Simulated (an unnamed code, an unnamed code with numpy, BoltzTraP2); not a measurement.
## MgTe: Seebeck coefficient, 900 K against p-type doping, fitted and tested on a withheld row

System: MgTe, 2 Mg and 2 Te in the cell, space group P6_3mc. Cell as run: a = 4.540, b = 4.540, c = 7.388 Å, angles 90.0, 90.0, 120.0°, 4 atoms. From the study “MgTe: band edges, effective masses and transport”.

Method: DFT PBE+D3(BJ), scalar-relativistic, plane waves, PAW (unnamed code). Settings shared by all rows: cutoff 420 eV. Semilocal functionals usually give gaps that are too small, and light masses that are too light along with them. Spin–orbit coupling is left out, which can shift and split bands of the heavier elements.

Boltzmann transport in rigid bands with a constant relaxation time, without phonon drag. Mean of the diagonal.

Computed values, one withheld:

```tsv
p-type doping (cm⁻³)	Seebeck coefficient, 900 K (μV/K)
1.000e17	976.5
1.000e18	778.1
3.000e18	683.4
1.000e19	?
3.000e19	485.4
1.000e20	382.6
3.000e20	290.6
1.000e21	195.7
```

Q: Choose a law, fit it, and give the withheld Seebeck coefficient, 900 K (p-type doping = 1.000e19 cm⁻³).

**Law.** For a non-degenerate semiconductor the Seebeck coefficient moves by (k/e) ln 10 = 198 μV/K for each decade of carriers, a straight line in log10 n. Only rows with |S| over 200 μV/K (a picked bound, near the onset of degeneracy) and past any maximum of |S| are used. In symbols, S = c0 + c1 log10 n, with Seebeck coefficient, 900 K in μV/K.

**Fit.** Least squares on 6 rows: the means are 18.9052 for log10 n and 599.433 for the value; the sums about the means are Sxx = 8.62863 and Sxy = -1704.09. So c1 = Sxy/Sxx = -197.492 and c0 = 599.433 − c1 × 18.9052 = 4333.06.

```tsv
p-type doping (cm⁻³)	log10 n	computed	fit	computed − fit
1.000e17	17	976.5	975.70	0.80
1.000e18	18	778.1	778.20	-0.10
3.000e18	18.477	683.4	684.00	-0.60
3.000e19	19.477	485.4	486.51	-1.11
1.000e20	20	382.6	383.22	-0.62
3.000e20	20.477	290.6	289.02	1.58
```

The slope is -197 μV/K a decade, 100 % of the non-degenerate 198.

**Prediction.** At p-type doping = 1.000e19 cm⁻³, log10 n = 19, so the law predicts 580.71 μV/K. The computed value is 579.8 μV/K, 0.91 below the prediction (0.2 % of it). The row lies between fitted rows, so this is an interpolation. The miss is about equal to the rms residual of the fit, 0.93.

Wall times in the study that this comes from, which may hold more runs than are used here (unnamed code, PBE+D3(BJ), MgTe, 4 atoms, k-mesh 6×6×4, cutoff 420 eV), all on 2 threads of Intel Xeon 6975P-C (Granite Rapids), shared host:

| run | dense mesh | runs | wall time |
| --- | --- | --- | --- |
| SCF | – | 1 | 1.6 s |
| cell relaxation | – | 2 | 4 to 10 s each |
| SCF, dense-mesh levels and bands, from a saved state | 18×18×8 | 1 | 18 s |
| SCF and states at listed k-points, from a saved state | – | 3 | 3.3 to 17 s each |

[Launcher and loader lines and one remark on files are left out of these logs.]

[Logs are printed without paths, hosts, clocks, repeated set-up lines and the standing remarks that a program may print on its own settings, such as how far it seeks lower states.]

[Hosts, paths, dates, database ids (printed as entryN), source tags and the programs' standing remarks are cut or masked in the printed files.]
